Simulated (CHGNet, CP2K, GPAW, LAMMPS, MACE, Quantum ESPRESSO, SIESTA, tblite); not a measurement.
# Amorphous 32Ga2O3-68GeO2 (mol %) (69 atoms) in CP2K

How do the settings of CP2K change the result for amorphous 32Ga2O3-68GeO2 (mol %) (69 atoms)? A plane-wave run serves as the yardstick.

Calculated with CP2K 2026.2; the method is named at each step.

### 1. Starting point

The cell holds 69 atoms: 12 Ga, 13 Ge and 44 O. Cell: a = 9.780 Å, b = 9.780 Å, c = 9.780 Å, α = 90.0°, β = 90.0°, γ = 90.0°. 69 atoms (12 Fe, 13 Ge, 44 O) placed at random at 4.19 g/cm³, melted at 5000 K for 10 ps at fixed volume with the Morse and Coulomb pair potential with partial charges (Pedone, Malavasi, Menziani, Cormack and Segre, J. Phys. Chem. B 110, 11780 (2006)). Quenched from 5000 K to 300 K at 20 K/ps and fixed volume, held 5 ps, then minimised at fixed cell. Then Fe was replaced by Ga and the cell scaled by 1.006 (the potential has no terms for the new elements, so the cell is a start for a DFT relaxation).

The yardstick, on the same geometry:

- method: Kohn-Sham DFT, PBE, SSSP efficiency 1.3.0 pseudopotentials, plane waves (Quantum ESPRESSO 7.5); sssp-pbe-1.3.0-efficiency, cutoffs 70/560 Ry, Γ point
- r.m.s. force component: 0.9391 eV/Å
- longest force: 3.11 eV/Å
- pressure: -0.7187 GPa
- gap (highest filled to lowest empty level): 1.208 eV
- time: 12 min on 1 thread of AMD EPYC 9R14 (Zen 4), shared host
- CPU time: 12 min

### 2. PBE, DZVP-UZH, 800/50 Ry, diagonalisation

Method: Kohn-Sham DFT, PBE, GTH-PBE pseudopotentials, Gaussian and plane waves, DZVP-MOLOPT (UZH set), diagonalisation.

input.inp

```
&GLOBAL
  PROJECT cell
  RUN_TYPE ENERGY_FORCE
  PRINT_LEVEL LOW
&END GLOBAL
&FORCE_EVAL
  METHOD QS
  STRESS_TENSOR ANALYTICAL
  &DFT
    BASIS_SET_FILE_NAME BASIS_MOLOPT_UZH
    POTENTIAL_FILE_NAME POTENTIAL_UZH
    &MGRID
      CUTOFF 800
      REL_CUTOFF 50
      NGRIDS 5
    &END MGRID
    &QS
      EPS_DEFAULT 1.0E-12
    &END QS
    &SCF
      SCF_GUESS ATOMIC
      EPS_SCF 5.0E-06
      MAX_SCF 200
      ADDED_MOS 14
      &DIAGONALIZATION
        ALGORITHM STANDARD
      &END DIAGONALIZATION
      &SMEAR ON
        METHOD FERMI_DIRAC
        ELECTRONIC_TEMPERATURE [K] 580
      &END SMEAR
      &MIXING
        METHOD BROYDEN_MIXING
        ALPHA 0.3
        NBROYDEN 12
      &END MIXING
      &PRINT
        &RESTART OFF
        &END RESTART
      &END PRINT
    &END SCF
    &XC
      &XC_FUNCTIONAL PBE
      &END XC_FUNCTIONAL
    &END XC
    &PRINT
      &MULLIKEN ON
      &END MULLIKEN
      &HIRSHFELD ON
        SHAPE_FUNCTION DENSITY
      &END HIRSHFELD
      &MO ON
        EIGENVALUES T
        OCCUPATION_NUMBERS T
        MO_INDEX_RANGE 225 248
        &EACH
          QS_SCF 0
        &END EACH
        ADD_LAST NUMERIC
      &END MO
    &END PRINT
  &END DFT
  &SUBSYS
    &CELL
      A 9.77983 0.00000 0.00000
      B 0.00000 9.77983 0.00000
      C 0.00000 0.00000 9.77983
    &END CELL
    &TOPOLOGY
      COORD_FILE_NAME structure.xyz
      COORD_FILE_FORMAT XYZ
    &END TOPOLOGY
    &KIND Ga
      BASIS_SET DZVP-MOLOPT-PBE-GTH-q13
      POTENTIAL GTH-PBE-q13
    &END KIND
    &KIND Ge
      BASIS_SET DZVP-MOLOPT-PBE-GTH-q4
      POTENTIAL GTH-PBE-q4
    &END KIND
    &KIND O
      BASIS_SET DZVP-MOLOPT-PBE-GTH-q6
      POTENTIAL GTH-PBE-q6
    &END KIND
  &END SUBSYS
  &PRINT
    &FORCES ON
    &END FORCES
    &STRESS_TENSOR ON
    &END STRESS_TENSOR
  &END PRINT
&END FORCE_EVAL
```

structure.xyz

```xyz
69

Ga 4.40112 0.63442 8.21652
Ga 0.57398 4.86077 5.77685
Ga 4.95877 6.72481 9.01681
Ga 4.87759 7.37243 2.96515
Ga 1.08556 9.57396 6.54828
Ga 5.90262 2.26178 6.11689
Ga 7.29204 8.05242 1.64497
Ga 6.73625 5.13265 1.70785
Ga 9.25328 2.19254 6.88226
Ga 3.80514 5.42164 5.75406
Ga 2.47117 7.33790 7.60069
Ga 5.41539 3.30568 3.45727
Ge 1.72594 4.32210 8.87686
Ge 5.44815 8.47725 6.51073
Ge 9.60242 9.20888 9.19764
Ge 0.19022 5.61480 1.77778
Ge 5.01148 0.48987 3.63722
Ge 9.31793 9.69054 4.08856
Ge 2.86177 2.43420 5.76580
Ge 2.77131 8.88214 0.81808
Ge 4.16640 2.51557 0.79158
Ge 8.78532 3.03449 3.47125
Ge 2.12056 7.44793 3.97775
Ge 7.70299 6.97145 4.65735
Ge 6.59307 3.58294 8.77701
O 5.40199 8.50581 8.38826
O 4.90899 4.06274 1.70844
O 6.27435 1.59216 4.30469
O 3.16153 8.43256 2.46246
O 5.45392 2.35303 9.36223
O 8.96683 5.96286 5.11896
O 2.93825 9.28507 7.21898
O 5.68854 0.46845 6.71962
O 0.06983 4.11848 2.65004
O 1.83108 6.82446 5.68560
O 8.18679 8.80605 0.22816
O 5.69313 5.03280 8.51246
O 5.09011 3.95301 5.24003
O 4.39330 6.99385 6.71894
O 3.52641 0.54767 0.17829
O 7.25654 3.76602 3.10823
O 4.60434 1.69005 2.29034
O 9.01935 0.29799 5.74066
O 3.75203 1.55108 4.59447
O 9.66306 0.91050 8.32606
O 9.16409 3.21942 5.15896
O 1.15050 8.96048 4.38322
O 0.92185 5.32267 0.25643
O 9.13915 1.34903 3.18998
O 2.35293 4.04073 5.36570
O 0.55481 3.87007 7.63061
O 1.08664 9.13074 0.62053
O 3.92289 2.34892 7.11307
O 7.27746 2.87449 7.34563
O 3.60191 6.36902 3.96494
O 1.44389 1.61348 6.15875
[... 9 atom lines left out ...]
O 7.54768 4.02098 0.31843
O 1.11627 6.63777 2.82060
O 4.79212 8.82864 4.74713
O 5.86878 9.10209 2.51733
```

Launch:

```sh
$ OMP_NUM_THREADS=1 mpirun -np 4 cp2k.psmp -i input.inp > output.txt
```

Numbers of over 12 decimals in the logs are rounded to 6 here.

Output:

```text
CP2K| version string:                                       CP2K version 2026.2
 CP2K| Input file name                                                 input.inp
 GLOBAL| Basis set file name                                    BASIS_MOLOPT_UZH
 GLOBAL| Potential file name                                       POTENTIAL_UZH
 GLOBAL| Run type                                                   ENERGY_FORCE
 GLOBAL| Total number of message passing processes                             4
 GLOBAL| Number of threads for this process                                    1
 TOTAL NUMBERS AND MAXIMUM NUMBERS
  Total number of            - Atomic kinds:                                   3
                             - Atoms:                                         69
                             - Shell sets:                                    69
                             - Shells:                                       369
                             - Primitive Cartesian functions:                344
                             - Cartesian basis functions:                   1158
                             - Spherical basis functions:                   1041
  Maximum angular momentum of- Orbital basis functions:                        3
                             - Local part of the GTH pseudopotential:          2
                             - Non-local part of the GTH pseudopotential:      4
 SCF PARAMETERS         Density guess:                                    ATOMIC
                        max_scf:                                             200
                        eps_scf:                                        5.00E-06
                        added MOs                                        14    0
                        Mixing method:                            BROYDEN_MIXING
                                                charge density mixing in g-space
                        Smear method:                                FERMI_DIRAC
                        Electronic temperature [K]:                        580.0
                        Electronic temperature [a.u.]:                  1.84E-03
                        Accuracy threshold:                             1.00E-10
 Extrapolation method: initial_guess
 Number of electrons:                                                        472
 Number of occupied orbitals:                                                236
 Number of molecular orbitals:                                               250
 Number of orbital functions:                                               1041
 Number of independent orbital functions:                                   1041
 SCF WAVEFUNCTION OPTIMIZATION
  Step     Update method      Convergence         Total energy    Change
     1 NoMix/Diag. 0.30E+00     1.77299423     -1654.3111389825 -1.65E+03
     2 Broy./Diag. 0.30E+00     0.23849379     -1586.8346149856  6.75E+01
     3 Broy./Diag. 0.30E+00     0.11801888     -1644.8118598216 -5.80E+01
     4 Broy./Diag. 0.30E+00     0.04861881     -1653.9346309722 -9.12E+00
[...]
13 Broy./Diag. 0.30E+00     0.00000935     -1652.1274388504  2.37E-04
    14 Broy./Diag. 0.30E+00     0.00000270     -1652.1275625348 -1.24E-04
  *** SCF run converged in    14 steps ***
  Electronic density on regular grids:       -471.9999999999        0.0000000001
  Core density on regular grids:              471.9999999996       -0.0000000004
  Total charge density on r-space grids:       -0.0000000003
  Total charge density g-space grids:          -0.0000000003
  Overlap energy of the core charge distribution:               1.12927e-05
  Self energy of the core charge distribution:              -3103.929569
  Core Hamiltonian energy:                                    903.151788
  Hartree energy:                                             842.872402
  Exchange-correlation energy:                               -294.222193
  Electronic entropic energy:                                  -1.6188e-06
  Fermi energy:                                                 0.111233
  Total energy:                                             -1652.127563
  Total energy (extrapolated to T->0):                      -1652.127562
 MO| EIGENVALUES AND OCCUPATION NUMBERS
 MO|
 MO|  Index      Eigenvalue [a.u.]        Eigenvalue [eV]             Occupation
 MO|    225               0.061902               1.684438               2.000000
 MO|    226               0.063673               1.732632               2.000000
 MO|    227               0.064608               1.758067               2.000000
[...]
MO|    247               0.259887               7.071892               0.000000
 MO|    248               0.262509               7.143222               0.000000
 MO| Sum:                                                             472.000000
 MO| E(Fermi):            0.111233 a.u.          3.026803 eV
 !-----------------------------------------------------------------------------!
                     Mulliken Population Analysis
 #  Atom  Element  Kind  Atomic population                           Net charge
       1     Ga       1         11.871069                              1.128931
       2     Ga       1         11.852884                              1.147116
       3     Ga       1         11.847222                              1.152778
[...]
68     O        3          6.830746                             -0.830746
      69     O        3          6.729852                             -0.729852
 # Total charge                            472.000000                 -0.000000
 !-----------------------------------------------------------------------------!
 !-----------------------------------------------------------------------------!
                           Hirshfeld Charges
  #Atom  Element  Kind  Ref Charge     Population                    Net charge
      1       Ga     1      13.000         12.465                         0.535
      2       Ga     1      13.000         12.386                         0.614
      3       Ga     1      13.000         12.442                         0.558
[...]
68       O      3       6.000          6.313                        -0.313
     69       O      3       6.000          6.317                        -0.317
  Total Charge                                                           -0.000
 !-----------------------------------------------------------------------------!
 ENERGY| Total FORCE_EVAL ( QS ) energy [hartree]          -1652.127526
 FORCES| Atomic forces [hartree/bohr]
 FORCES|   Atom     x               y               z               |f|
 FORCES|      1 -1.68691659E-02 -1.04905722E-02 -1.83206757E-02   2.70234716E-02
 FORCES|      2 -5.17209904E-03  9.12780071E-04 -1.93741147E-03   5.59797635E-03
 FORCES|      3  9.90373438E-03  2.76412749E-03 -2.26357177E-04   1.02847262E-02
[...]
FORCES|     68 -1.44538060E-02 -1.60966568E-02 -1.65857557E-02   2.72599002E-02
 FORCES|     69  1.04585540E-02 -2.75494725E-02 -2.61728317E-02   3.94128393E-02
 FORCES| Sum     2.00591181E-04  1.82929461E-03  8.61765083E-04
 FORCES| Total atomic force                                       2.03204199E-03
 STRESS| Analytical stress tensor [bar]
 STRESS|                        x                   y                   z
 STRESS|      x        2.07944429179E+04   2.01993422887E+04  -7.31498279000E+03
 STRESS|      y        2.01993422887E+04  -1.76555267609E+03  -3.77711800876E+03
 STRESS|      z       -7.31498279000E+03  -3.77711800876E+03   1.29763560363E+04
 STRESS| 1/3 Trace                                             1.06684154260E+04
```

Banners, paths, timers and routine set-up lines are dropped from the logs unmarked, and long logs keep their key lines alone; longer cuts are marked.

Compared with the plane-wave run:

| Quantity | Value |
| --- | --- |
| r.m.s. force component | 0.9755 eV/Å |
| r.m.s. difference of force components | 77.58 meV/Å |
| longest difference of force vectors | 257.8 meV/Å |
| force difference over r.m.s. force | 8.261 % |
| slope of forces against the reference's | 1.036 |
| correlation of force components | 0.9974 |
| gap (highest filled to lowest empty level) | 1.121 eV |
| gap difference | -0.0873 eV |
| pressure | 1.067 GPa |
| pressure difference | 1.786 GPa |

Length of the force difference by element (eV/Å):

| element | atoms | mean | most |
| --- | --- | --- | --- |
| Ga | 12 | 0.11 | 0.19 |
| Ge | 13 | 0.12 | 0.25 |
| O | 44 | 0.13 | 0.26 |

Levels nearest the highest filled one (eV from it): -0.77, -0.72, -0.69, -0.64, -0.58, -0.54, -0.39, -0.28, -0.21, -0.11, -0.03, 0.00, 1.12, 3.05, 3.35, 3.51, 3.53, 3.68, 3.76, 4.03, 4.19, 4.26, 4.62, 4.69.

The surroundings of O39, which has 4 bonded neighbours where the commonest count for O is 3, nearest first, numbered as they follow in the input and with coordinates relative to it.

| atom | x | y | z | distance (Å) | bonds | Hirshfeld charge (e) | Fx | Fy | Fz (eV/Å) |
| --- | --- | --- | --- | --- | --- | --- | --- | --- | --- |
| O39 | 0.00 | 0.00 | 0.00 | 0.00 | 4 | -0.28 | -1.26 | -2.17 | 0.60 |
| Ge14 | 1.05 | 1.48 | -0.21 | 1.83 | 5 | 0.50 | -0.20 | 0.21 | -0.85 |
| Ga10 | -0.59 | -1.57 | -0.96 | 1.94 | 6 | 0.56 | 0.17 | -0.04 | -0.61 |
| Ga11 | -1.92 | 0.34 | 0.88 | 2.14 | 6 | 0.48 | -0.02 | 1.20 | 0.36 |
| Ga3 | 0.57 | -0.27 | 2.30 | 2.38 | 5 | 0.56 | 0.51 | 0.14 | -0.01 |
| O26 | 1.01 | 1.51 | 1.67 | 2.47 | 3 | -0.32 | 0.44 | -0.23 | -0.02 |
| O59 | -1.72 | -1.63 | 1.14 | 2.63 | 3 | -0.31 | 0.91 | 1.64 | -0.75 |
| O57 | 2.51 | 0.69 | -0.74 | 2.71 | 2 | -0.32 | 0.98 | -0.02 | 1.46 |
| O68 | 0.40 | 1.83 | -1.97 | 2.72 | 3 | -0.31 | -0.74 | -0.83 | -0.85 |
| O32 | -1.46 | 2.29 | 0.50 | 2.76 | 3 | -0.34 | -0.56 | -0.74 | -0.13 |
| O35 | -2.56 | -0.17 | -1.03 | 2.77 | 4 | -0.31 | -0.33 | -1.36 | 1.10 |

Forces lie 8.3 % from the reference's.

### 3. PBE, DZVP-MOLOPT-SR, 800/50 Ry, SIGN filter 1e-06, SCF 1e-06

Method: Kohn-Sham DFT, PBE, GTH-PBE pseudopotentials, Gaussian and plane waves, DZVP-MOLOPT-SR-GTH, linear-scaling purification of the density matrix.

input.inp

```
&GLOBAL
  PROJECT cell
  RUN_TYPE ENERGY_FORCE
  PRINT_LEVEL LOW
&END GLOBAL
&FORCE_EVAL
  METHOD QS
  STRESS_TENSOR ANALYTICAL
  &DFT
    BASIS_SET_FILE_NAME BASIS_MOLOPT
    POTENTIAL_FILE_NAME GTH_POTENTIALS
    &MGRID
      CUTOFF 800
      REL_CUTOFF 50
      NGRIDS 5
    &END MGRID
    &QS
      EPS_DEFAULT 1.0E-10
      LS_SCF T
    &END QS
    &LS_SCF
      PURIFICATION_METHOD SIGN
      EPS_FILTER 1.0E-06
      EPS_SCF 1.0E-06
      MAX_SCF 60
      S_PRECONDITIONER ATOMIC
      MIXING_FRACTION 0.45
      REPORT_ALL_SPARSITIES F
    &END LS_SCF
    &XC
      &XC_FUNCTIONAL PBE
      &END XC_FUNCTIONAL
    &END XC
    &PRINT
      &MULLIKEN ON
      &END MULLIKEN
    &END PRINT
  &END DFT
  &SUBSYS
    &CELL
      A 9.77983 0.00000 0.00000
      B 0.00000 9.77983 0.00000
      C 0.00000 0.00000 9.77983
    &END CELL
    &COORD
      Ga 4.40112 0.63442 8.21652
      Ga 0.57398 4.86077 5.77685
      Ga 4.95877 6.72481 9.01681
      Ga 4.87759 7.37243 2.96515
      Ga 1.08556 9.57396 6.54828
      Ga 5.90262 2.26178 6.11689
      Ga 7.29204 8.05242 1.64497
      Ga 6.73625 5.13265 1.70785
      Ga 9.25328 2.19254 6.88226
      Ga 3.80514 5.42164 5.75406
      Ga 2.47117 7.33790 7.60069
      Ga 5.41539 3.30568 3.45727
      Ge 1.72594 4.32210 8.87686
      Ge 5.44815 8.47725 6.51073
      Ge 9.60242 9.20888 9.19764
      Ge 0.19022 5.61480 1.77778
      Ge 5.01148 0.48987 3.63722
      Ge 9.31793 9.69054 4.08856
      Ge 2.86177 2.43420 5.76580
      Ge 2.77131 8.88214 0.81808
[... 45 atom lines left out ...]
      O 7.54768 4.02098 0.31843
      O 1.11627 6.63777 2.82060
      O 4.79212 8.82864 4.74713
      O 5.86878 9.10209 2.51733
    &END COORD
    &KIND Ga
      BASIS_SET DZVP-MOLOPT-SR-GTH-q13
      POTENTIAL GTH-PBE-q13
    &END KIND
    &KIND Ge
      BASIS_SET DZVP-MOLOPT-SR-GTH-q4
      POTENTIAL GTH-PBE-q4
    &END KIND
    &KIND O
      BASIS_SET DZVP-MOLOPT-SR-GTH-q6
      POTENTIAL GTH-PBE-q6
    &END KIND
  &END SUBSYS
  &PRINT
    &FORCES ON
    &END FORCES
    &STRESS_TENSOR ON
    &END STRESS_TENSOR
  &END PRINT
&END FORCE_EVAL
```

Output:

```text
CP2K| version string:                                       CP2K version 2026.2
 CP2K| Input file name                                                 input.inp
 GLOBAL| Basis set file name                                        BASIS_MOLOPT
 GLOBAL| Potential file name                                      GTH_POTENTIALS
 GLOBAL| Run type                                                   ENERGY_FORCE
 GLOBAL| Total number of message passing processes                             4
 GLOBAL| Number of threads for this process                                    1
 TOTAL NUMBERS AND MAXIMUM NUMBERS
  Total number of            - Atomic kinds:                                   3
                             - Atoms:                                         69
[... lines left out ...]
 Re-scaling the density matrix to get the right number of electrons
[... lines left out ...]
 Density matrix:  iter, mu, trace error:  1  -0.100000000   -66.999999407
 Density matrix:  iter, mu, trace error:  2  -0.090000000   -59.999999871
 Density matrix:  iter, mu, trace error:  3  -0.070000000   -39.999995118
[... lines left out ...]
 Density matrix:  iter, mu, trace error:  1   0.130000000     0.000003062
[... lines left out ...]
 Density matrix:  iter, mu, trace error:  1   0.130000000     0.000005954
[... lines left out ...]
 SCF run converged in    10 steps.
 !-----------------------------------------------------------------------------!
                     Mulliken Population Analysis
 #  Atom  Element  Kind  Atomic population                           Net charge
       1     Ga       1         12.206691                              0.793309
       2     Ga       1         12.179649                              0.820351
       3     Ga       1         12.185701                              0.814299
[...]
68     O        3          6.715968                             -0.715968
      69     O        3          6.624375                             -0.624375
 # Total charge                            472.000014                 -0.000014
 !-----------------------------------------------------------------------------!
 ENERGY| Total FORCE_EVAL ( QS ) energy [hartree]          -1652.078849
 FORCES| Atomic forces [hartree/bohr]
 FORCES|   Atom     x               y               z               |f|
 FORCES|      1 -2.36465845E-02 -2.25648906E-02 -2.47355127E-02   4.09900090E-02
 FORCES|      2 -5.52746135E-03  2.74577828E-03  1.76125467E-03   6.41826654E-03
 FORCES|      3  1.41291877E-02  1.47800538E-02 -3.39378968E-03   2.07268363E-02
[...]
FORCES|     68 -1.28799730E-02 -1.61117960E-02 -1.51102885E-02   2.55696010E-02
 FORCES|     69  1.02608887E-02 -2.65863253E-02 -2.69425856E-02   3.92176166E-02
 FORCES| Sum     2.03550411E-04  1.78364217E-03  8.69510797E-04
 FORCES| Total atomic force                                       1.99470829E-03
 STRESS| Analytical stress tensor [bar]
 STRESS|                        x                   y                   z
 STRESS|      x        2.24568020090E+04   1.80288986364E+04  -9.20882533728E+03
 STRESS|      y        1.80288986364E+04  -3.55617761264E+03  -3.51302727680E+03
 STRESS|      z       -9.20882533728E+03  -3.51302727680E+03   1.26119221656E+04
 STRESS| 1/3 Trace                                             1.05041821873E+04
```

Against the reference:

| Item | Value |
| --- | --- |
| r.m.s. force component | 0.9869 eV/Å |
| r.m.s. difference of force components | 181.4 meV/Å |
| longest difference of force vectors | 757.7 meV/Å |
| force difference over r.m.s. force | 19.32 % |
| slope of forces against the reference's | 1.034 |
| correlation of force components | 0.9835 |
| pressure | 1.05 GPa |
| pressure difference | 1.769 GPa |
| energy less the same-level run's | 7.007 meV/atom |
| r.m.s. force difference from the same-level run | 166 meV/Å |

Against the first run (8.3 %), the force difference from the reference is 19 %.

[end of part 1 of 3]

[Also dropped from logs without a mark: logging warnings of Python, and SIESTA's first energy breakdown and zero terms.]

[Logs are printed without paths, hosts, clocks, repeated set-up lines and the standing remarks that a program may print on its own settings, such as how far it seeks lower states.]

[Hosts, paths, dates, database ids (printed as entryN), source tags and the programs' standing remarks are cut or masked in the printed files.]
